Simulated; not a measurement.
Rows from a G0W0 calculation on Sr2GaSbO6 (I4/m) (G0W0 on LDA, plane waves, PAW; PAW set soft_1; 4×4×4 mesh, 582 empty bands, screening to 160 eV, PAW set soft_1 files), in eV. Spin-orbit coupling is left out.

```
row      Σx     Σc     Vxc     Z
  A   -8.49  -4.52  -14.25  0.81
  B   -6.31  -4.50  -11.90  0.83
  C  -16.84  -2.36  -20.02  0.79
  D  -26.35   4.64  -21.07  0.74
  E  -26.26   4.72  -20.85  0.74
  F  -16.70  -4.18  -22.18  0.77
```

Question: Which rows are filled states and which are empty ones, and how can one tell?

Filled: D and E. Empty: A, B, C and F. The sign of Σc tells: for a filled state bare exchange, which holds its interaction with itself, lies below Vxc (Σx − Vxc is -5.3 eV or lower here) and screening gives part back as a positive Σc. For an empty state Σx lies above Vxc (+3.2 eV or more) and the Coulomb hole leaves Σc negative.

Measured cost: 44 s on 1 × NVIDIA H100 80GB HBM3 (shared by up to 6 runs) with 2 threads of AMD EPYC 7R13 (Zen 3), shared host (G0W0, LDA, Sr2GaSbO6, 10 atoms, k-mesh 4×4×4, cutoff 420 eV, 582 empty bands, screening cutoff 160 eV, contour deformation).

[Paths, hosts, dates, memory and timing lines, banners, echoed tables and standing remarks are left out of the program output.]

[Logs are printed without paths, hosts, clocks, repeated set-up lines and the standing remarks that a program may print on its own settings, such as how far it seeks lower states.]

[Runs of the session that timed out or met a known fault of the program may be left out.]

[Cells called generated may have been cut or substituted from an entry of the Crystallography Open Database or the Materials Project.]

[Hosts, paths, dates, database ids (printed as entryN), source tags and the programs' standing remarks are cut or masked in the printed files.]
